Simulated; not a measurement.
# Direct or indirect: MgCl2 sheet (P-3m1)

```xyz
3
Lattice="3.6763 0.0067 0.0000 1.8317 3.1873 0.0000 0.0000 0.0000 17.7400" Properties=species:S:1:pos:R:3 pbc="T T T"
Cl   -0.0005   -0.0039   10.2423
Cl    1.8359    1.0611    7.4977
Mg    3.6717    2.1256    8.8700
```

Method: PBE, independent particles, without spin-orbit coupling, line width 0.1 eV (Gaussian). The band structure gives a fundamental gap of 5.97 eV. The spectrum of vertical transitions near the edge:

```tsv
E (eV)	absorbance (%), E ∥ xy
5.52	0.00
5.64	0.00
5.76	0.00
5.88	0.25
6.00	1.56
6.12	2.30
6.24	2.28
6.36	2.23
6.48	2.21
6.60	2.21
6.72	2.22
6.84	2.24
6.96	2.27
7.08	2.32
7.20	2.43
```

Is the gap direct or indirect, and about where do vertical transitions set in?

Direct: the band path has its least direct gap at the fundamental one, 5.97 eV, and the curves rise from there. Lines are broadened by 0.1 eV, which spreads the edge.

Cells made by substitution are models, which may or may not match a known phase.

Wall times of the underlying runs (PBE, MgCl2, 3 atoms, k-mesh 8×8×1, cutoff 420 eV), all on 4 threads of AMD EPYC 9R45 (Zen 5), shared host:

| run | dense mesh | wall time |
| --- | --- | --- |
| cell relaxation | – | 5.2 s |
| SCF and bands | – | 1.2 s |
| SCF and optical response | 16×16×1 | 16 s |

[Logs are printed without paths, hosts, clocks, repeated set-up lines and the standing remarks that a program may print on its own settings, such as how far it seeks lower states.]
